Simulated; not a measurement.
**NdAl3Pd2: which magnetic order is lowest**

A self-consistent run ends on one state, which hangs on the start. Several orders of NdAl3Pd2 are therefore started and their energies compared.

Main program and level: unnamed code; PBE with U = 6 eV on Nd f; plane-wave spin-polarised DFT, collinear, default PAW files, self-consistent single point.

Most raw output is cut from this account.

In doubt: a part-filled 4f shell, where there is one, can sit in one of many states (steps 2, 3, 6), so energies may not be the lowest and differences between runs may mislead; couplings from runs with rigid moments are approximate, which bears on exchange couplings and what follows from them; derivatives with an open 4f shell can jump between states (in some of the runs), which bears on exchange couplings and what follows from them.

### Step 1. The starting structure

It takes space group P6/mmm (No. 191, hexagonal). Conventional cell: a = 5.460 Å, b = 5.460 Å, c = 4.203 Å, α = 90.00°, β = 90.00°, γ = 120.00°. Nearest to Nd lie 6 Pd at 3.15 Å and 12 Al at 3.45 Å. Nearest to Al lie 4 Pd at 2.63 Å and 4 Al at 2.73 Å and 4 Nd at 3.45 Å. Pd has 6 Al at 2.63 Å and 3 Pd at 3.15 Å and 3 Nd at 3.15 Å nearest. Farther neighbours are not listed.

### Step 2. Run 1 (ferro +)

A self-consistent run from these starting moments shows which magnetic state they lead to.

All moments start parallel, the simplest order.

Input file input.yaml:

```yaml
crystal:
  lattice:
    - [5.4598964603, 0.0, 0.0]
    - [-2.7299482301, 4.7284090366, 0.0]
    - [0.0, 0.0, 4.20297352]
  atoms:
    - { symbol: Nd, position: [0.0, 0.0, 0.0], spin: 3.0 }
    - { symbol: Al, position: [0.0, 0.5, 0.5] }
    - { symbol: Al, position: [0.5, 0.5, 0.5] }
    - { symbol: Al, position: [0.5, 0.0, 0.5] }
    - { symbol: Pd, position: [0.33333333, 0.66666667, 0.0] }
    - { symbol: Pd, position: [0.66666667, 0.33333333, 0.0] }
magnetization:
  spin_polarized: true
kpoints:
  mp_grid: { grid: [10, 10, 10] }
hamiltonian:
  xc: pbe
  hubbard: { sites: [{ species: Nd, l: f, u_eff: 6.0 }] }
scf:
  occupations: { method: fermi_dirac, width: 0.1 }
checkpoint:
  write: ground.run
  compress: false
  write_wavefunctions: false
  write_every: 100000
```

Launch:

```
$ dft run input.yaml --threads 4 --pin off --max-ram 8192MiB --backend cpu --events-out ev --progress --plain --runs-dir out
```

It took 57 s on 4 threads of Arm Neoverse V1, shared host; peak memory 1.1 GiB; 3.6 min of CPU time.

Site moment by atom:

```
atom  site moment (μB)
 Nd1              3.03
 Al2              0.00
 Al3              0.00
 Al4              0.00
 Pd5             -0.01
 Pd6             -0.01
```

The run ends ferromagnetic, with moments up to 3.03 μB.

### Step 3. Order 2, typed as antiferro q=(0,0,1/2) +−

Wavevectors q are in fractions of the reciprocal vectors of the first cell as typed.

Now an order with opposed moments, at the same cutoff and smearing.

The shells start from the occupation matrices of the lowest run so far, in the hope that the orders share one orbital state.

This order needs a doubled cell of 12 atoms.

Input file input.yaml:

```yaml
crystal:
  lattice:
    - [5.4598964603, 0.0, 0.0]
    - [-2.7299482301, 4.7284090366, 0.0]
    - [0.0, 0.0, 8.40594704]
  atoms:
    - { symbol: Nd, position: [0.0, 0.0, 0.0], spin: 3.0 }
    - { symbol: Nd, position: [0.0, 0.0, 0.5], spin: -3.0 }
    - { symbol: Al, position: [0.0, 0.5, 0.25] }
    - { symbol: Al, position: [0.0, 0.5, 0.75] }
    - { symbol: Al, position: [0.5, 0.5, 0.25] }
    - { symbol: Al, position: [0.5, 0.5, 0.75] }
    - { symbol: Al, position: [0.5, 0.0, 0.25] }
    - { symbol: Al, position: [0.5, 0.0, 0.75] }
    - { symbol: Pd, position: [0.33333333, 0.66666667, 0.0] }
    - { symbol: Pd, position: [0.33333333, 0.66666667, 0.5] }
    - { symbol: Pd, position: [0.66666667, 0.33333333, 0.0] }
    - { symbol: Pd, position: [0.66666667, 0.33333333, 0.5] }
magnetization:
  spin_polarized: true
kpoints:
  mp_grid: { grid: [10, 10, 5] }
hamiltonian:
  xc: pbe
  hubbard:
    occupation_matrices:
      a0_more:
        matrix:
          - [0.1172, 0.0, 0.0, 0.0, 0.0, 0.0, 0.3118]
          - [0.0, 0.6679, 0.0, 0.0, 0.4641, 0.0, 0.0]
          - [0.0, 0.0, 0.6679, 0.4641, 0.0, 0.0, 0.0]
          - [0.0, 0.0, 0.4641, 0.3335, 0.0, 0.0, 0.0]
          - [0.0, 0.4641, 0.0, 0.0, 0.3335, 0.0, 0.0]
          - [0.0, 0.0, 0.0, 0.0, 0.0, 0.0082, 0.0]
          - [0.3118, 0.0, 0.0, 0.0, 0.0, 0.0, 0.8835]
      a0_less:
        matrix:
          - [0.0042, 0.0, 0.0, 0.0, 0.0, 0.0, -0.0003]
          - [0.0, 0.0045, 0.0, 0.0, -0.0003, 0.0, 0.0]
          - [0.0, 0.0, 0.0045, -0.0003, 0.0, 0.0, 0.0]
          - [0.0, 0.0, -0.0003, 0.0049, 0.0, 0.0, 0.0]
          - [0.0, -0.0003, 0.0, 0.0, 0.0049, 0.0, 0.0]
          - [0.0, 0.0, 0.0, 0.0, 0.0, 0.0065, 0.0]
          - [-0.0003, 0.0, 0.0, 0.0, 0.0, 0.0, 0.0066]
    sites:
      - { site: 0, l: f, u_eff: 6.0, starting_ns: [{ spin: up, occupation_matrix: a0_more }, { spin: down, occupation_matrix: a0_less }] }
      - { site: 1, l: f, u_eff: 6.0, starting_ns: [{ spin: up, occupation_matrix: a0_less }, { spin: down, occupation_matrix: a0_more }] }
scf:
  occupations: { method: fermi_dirac, width: 0.1 }
  lower_state_search: "off"
checkpoint:
  write: ground.run
  compress: false
  write_wavefunctions: false
  write_every: 100000
```

The job ended after 2.6 min (4 threads; peak memory 1.8 GiB).

Site moment by atom:

```
atom  site moment (μB)
 Nd1              3.03
 Nd2             -3.03
 Al3              0.00
 Al4              0.00
 Al5              0.00
 Al6              0.00
 Al7              0.00
 Al8              0.00
 Pd9              0.00
Pd10              0.00
Pd11              0.00
Pd12              0.00
```

The run ends antiferromagnetic, with moments up to 3.03 μB, 0.233 meV an atom below the first run in free energy.

### Step 4. Start 3: antiferro q=(0,1/2,0) +−

The shells start from the occupation matrices of the lowest run so far, in the hope that the orders share one orbital state.

This order needs a doubled cell of 12 atoms.

This run holds the same structure in another cell (b 5.460 → 10.920 Å, c 8.406 → 4.203 Å).

Input file input.yaml:

```yaml
crystal:
  lattice:
    - [5.4598964603, 0.0, 0.0]
    - [-5.4598964602, 9.4568180732, 0.0]
    - [0.0, 0.0, 4.20297352]
  atoms:
    - { symbol: Nd, position: [0.0, 0.0, 0.0], spin: 3.0 }
    - { symbol: Nd, position: [0.0, 0.5, 0.0], spin: -3.0 }
    - { symbol: Al, position: [0.0, 0.25, 0.5] }
    - { symbol: Al, position: [0.0, 0.75, 0.5] }
    - { symbol: Al, position: [0.5, 0.25, 0.5] }
    - { symbol: Al, position: [0.5, 0.75, 0.5] }
    - { symbol: Al, position: [0.5, 0.0, 0.5] }
    - { symbol: Al, position: [0.5, 0.5, 0.5] }
    - { symbol: Pd, position: [0.33333333, 0.333333335, 0.0] }
    - { symbol: Pd, position: [0.33333333, 0.833333335, 0.0] }
    - { symbol: Pd, position: [0.66666667, 0.166666665, 0.0] }
    - { symbol: Pd, position: [0.66666667, 0.666666665, 0.0] }
magnetization:
  spin_polarized: true
kpoints:
  mp_grid: { grid: [10, 5, 10] }
hamiltonian:
  xc: pbe
  hubbard:
    occupation_matrices:
      a0_more:
        matrix:
          - [0.1172, 0.0, 0.0, 0.0, 0.0, 0.0, 0.312]
          - [0.0, 0.6676, 0.0, 0.0, 0.4642, 0.0, 0.0]
          - [0.0, 0.0, 0.6676, 0.4642, 0.0, 0.0, 0.0]
          - [0.0, 0.0, 0.4642, 0.3337, 0.0, 0.0, 0.0]
          - [0.0, 0.4642, 0.0, 0.0, 0.3337, 0.0, 0.0]
          - [0.0, 0.0, 0.0, 0.0, 0.0, 0.0081, 0.0]
          - [0.312, 0.0, 0.0, 0.0, 0.0, 0.0, 0.8833]
      a0_less:
        matrix:
          - [0.0043, 0.0, 0.0, 0.0, 0.0, 0.0, -0.0002]
          - [0.0, 0.0045, 0.0, 0.0, -0.0003, 0.0, 0.0]
          - [0.0, 0.0, 0.0045, -0.0003, 0.0, 0.0, 0.0]
          - [0.0, 0.0, -0.0003, 0.0049, 0.0, 0.0, 0.0]
          - [0.0, -0.0003, 0.0, 0.0, 0.0049, 0.0, 0.0]
          - [0.0, 0.0, 0.0, 0.0, 0.0, 0.0065, 0.0]
          - [-0.0002, 0.0, 0.0, 0.0, 0.0, 0.0, 0.0066]
    sites:
      - { site: 0, l: f, u_eff: 6.0, starting_ns: [{ spin: up, occupation_matrix: a0_more }, { spin: down, occupation_matrix: a0_less }] }
      - { site: 1, l: f, u_eff: 6.0, starting_ns: [{ spin: up, occupation_matrix: a0_less }, { spin: down, occupation_matrix: a0_more }] }
scf:
  occupations: { method: fermi_dirac, width: 0.1 }
  lower_state_search: "off"
checkpoint:
  write: ground.run
  compress: false
  write_wavefunctions: false
  write_every: 100000
```

Elapsed: 5.5 min, on 4 threads; peak memory 4 GiB.

Residual by cycle:

cycle, log10 residual and a bar from the least value:
```
        1        3.4 ######################
        2        2.7 #########
        4        3.9 ##############################
        5        2.1 
        6        2.9 ############
        7        2.2 #
        9        2.3 ##
       10        2.4 ####
       11        2.4 #####
       12        2.4 #####
       14        2.3 ###
       15        2.3 ###
```

The run was cut off at its time limit.

After 15 cycles the residual stands at 204.

The program's message: “Error: SIGTERM received: cancelled by the caller after 15 completed SCF iterations”

### Step 5. Order 4, typed as antiferro q=(0,1/2,1/2) +−

The shells start from the occupation matrices of the lowest run so far, in the hope that the orders share one orbital state.

The cell is doubled to 12 atoms to hold this order.

This run holds the same structure in another cell (b 5.460 → 10.920 Å, c 8.406 → 6.890 Å, α 90.0 → 37.6°, β 90.0 → 113.3°).

Changes to input.yaml since step 4:

```diff
@@ -4,3 +4,3 @@
     - [-5.4598964602, 9.4568180732, 0.0]
-    - [0.0, 0.0, 4.20297352]
+    - [-2.7299482301, 4.7284090366, 4.20297352]
   atoms:
@@ -8,8 +8,8 @@
     - { symbol: Nd, position: [0.0, 0.5, 0.0], spin: -3.0 }
-    - { symbol: Al, position: [0.0, 0.25, 0.5] }
-    - { symbol: Al, position: [0.0, 0.75, 0.5] }
-    - { symbol: Al, position: [0.5, 0.25, 0.5] }
-    - { symbol: Al, position: [0.5, 0.75, 0.5] }
+    - { symbol: Al, position: [0.0, 0.0, 0.5] }
+    - { symbol: Al, position: [0.0, 0.5, 0.5] }
     - { symbol: Al, position: [0.5, 0.0, 0.5] }
     - { symbol: Al, position: [0.5, 0.5, 0.5] }
+    - { symbol: Al, position: [0.5, 0.75, 0.5] }
+    - { symbol: Al, position: [0.5, 0.25, 0.5] }
     - { symbol: Pd, position: [0.33333333, 0.333333335, 0.0] }
```

The job ended after 5.6 min (4 threads; peak memory 3.7 GiB).

Residual by cycle:

cycle, log10 residual and a bar from the least value:
```
        1        3.4 ######################
        3        2.5 #######
        4        3.9 ##############################
        6        2.9 #############
        7        2.2 ####
        9        2.0 
       10        2.4 ######
       12        2.4 ######
       13        2.3 #####
       15        2.3 #####
       16        2.1 #
       18        2.4 #######
```

The run was cut off at its time limit.

After 18 cycles the residual stands at 281.

### Step 6. Order 5, typed as ferro +

The density is converged from the given moments; the state reached depends on that start.

The same order again, its shells started from the orbital state of the lowest run.

Input file input.yaml:

```yaml
crystal:
  lattice:
    - [5.4598964603, 0.0, 0.0]
    - [-2.7299482301, 4.7284090366, 0.0]
    - [0.0, 0.0, 4.20297352]
  atoms:
    - { symbol: Nd, position: [0.0, 0.0, 0.0], spin: 3.0 }
    - { symbol: Al, position: [0.0, 0.5, 0.5] }
    - { symbol: Al, position: [0.5, 0.5, 0.5] }
    - { symbol: Al, position: [0.5, 0.0, 0.5] }
    - { symbol: Pd, position: [0.33333333, 0.66666667, 0.0] }
    - { symbol: Pd, position: [0.66666667, 0.33333333, 0.0] }
magnetization:
  spin_polarized: true
kpoints:
  mp_grid: { grid: [10, 10, 10] }
hamiltonian:
  xc: pbe
  hubbard:
    occupation_matrices:
      a0_more:
        matrix:
          - [0.1172, 0.0, 0.0, 0.0, 0.0, 0.0, 0.312]
          - [0.0, 0.6676, 0.0, 0.0, 0.4642, 0.0, 0.0]
          - [0.0, 0.0, 0.6676, 0.4642, 0.0, 0.0, 0.0]
          - [0.0, 0.0, 0.4642, 0.3337, 0.0, 0.0, 0.0]
          - [0.0, 0.4642, 0.0, 0.0, 0.3337, 0.0, 0.0]
          - [0.0, 0.0, 0.0, 0.0, 0.0, 0.0081, 0.0]
          - [0.312, 0.0, 0.0, 0.0, 0.0, 0.0, 0.8833]
      a0_less:
        matrix:
          - [0.0043, 0.0, 0.0, 0.0, 0.0, 0.0, -0.0002]
          - [0.0, 0.0045, 0.0, 0.0, -0.0003, 0.0, 0.0]
          - [0.0, 0.0, 0.0045, -0.0003, 0.0, 0.0, 0.0]
          - [0.0, 0.0, -0.0003, 0.0049, 0.0, 0.0, 0.0]
          - [0.0, -0.0003, 0.0, 0.0, 0.0049, 0.0, 0.0]
          - [0.0, 0.0, 0.0, 0.0, 0.0, 0.0065, 0.0]
          - [-0.0002, 0.0, 0.0, 0.0, 0.0, 0.0, 0.0066]
    sites:
      - { site: 0, l: f, u_eff: 6.0, starting_ns: [{ spin: up, occupation_matrix: a0_more }, { spin: down, occupation_matrix: a0_less }] }
scf:
  occupations: { method: fermi_dirac, width: 0.1 }
  lower_state_search: "off"
checkpoint:
  write: ground.run
  compress: false
  write_wavefunctions: false
  write_every: 100000
```

Run time: 1.9 min. Hardware: 4 threads; peak memory 1.1 GiB.

The run ends ferromagnetic, with moments up to 3.03 μB.

It ends on the same state as the earlier run of this order.

### Step 7. Ranking

Lowest of the starts tried; no proof of the ground state. Ranking, by row:

```
             typed order        final state  order kept  energy over the lowest (meV an atom)  energy (meV a magnetic atom)  largest moment (μB)  net moment (μB a cell)  atoms
antiferro q=(0,0,1/2) +-  antiferromagnetic         yes                                     0                             0                3.031                       0     12
                 ferro +      ferromagnetic         yes                                 0.233                         1.397                3.025                   3.112      6
```

### Step 8. Summary of results

- lowest state found: antiferromagnetic (typed antiferro q=(0,0,1/2) +−)
- largest site moment in that state: 3.03 μB
- net moment a cell in that state: 0 μB
- next state: ferromagnetic, 1.40 meV a magnetic atom higher

What this shows: Of the runs that finished, the antiferromagnetic state from the start «antiferro q=(0,0,1/2) +−» lies lowest, with moments up to 3.03 μB, 1.4 meV a magnetic atom below the next, a ferromagnetic state. The two lowest states lie so close that the mesh, the functional or spin–orbit coupling could swap them. The moments on Nd change by no more than 1 % between the orders, so they keep their size. A coupling run on the lowest state with moments reads a negative rotation (-0.26 meV a cell at q = (0.30, 0.30, -0.50) of its cell, a point of a coarse mesh), so another order, collinear or not, may lie lower; for orders in the ranking the self-consistent energies outweigh this reading. Not in the ranking, since the run did not finish: «antiferro q=(0,1/2,0) +−» and «antiferro q=(0,1/2,1/2) +−».

What this leaves open: Only free energies at a smearing of 0.1 eV are compared; with states at the Fermi level the differences shift at zero width. Only 2 distinct collinear end states were compared; further patterns, canted and longer-period orders are not in the ranking. The cell is a computed entry of a database, at its computed volume; whether it is the phase that this substance takes at low temperature was not checked, so the results belong to this structure alone. The program's own search for lower states was off in the run that this rests on. Open f shells have many stationary orbital fillings and no spin–orbit coupling acts here, so the state need not be the lowest and spin-only moments miss the orbital part.

[Logs and program files are shortened in this print: banners, set-up blocks, solver, clock and traceback lines can be left out without a mark of their own.]

[Logs are printed without paths, hosts, clocks, repeated set-up lines and the standing remarks that a program may print on its own settings, such as how far it seeks lower states.]

[Hosts, paths, dates, database ids (printed as entryN), source tags and the programs' standing remarks are cut or masked in the printed files.]

[Where a cell is said to come from a database of computed structures, the database is the Materials Project.]
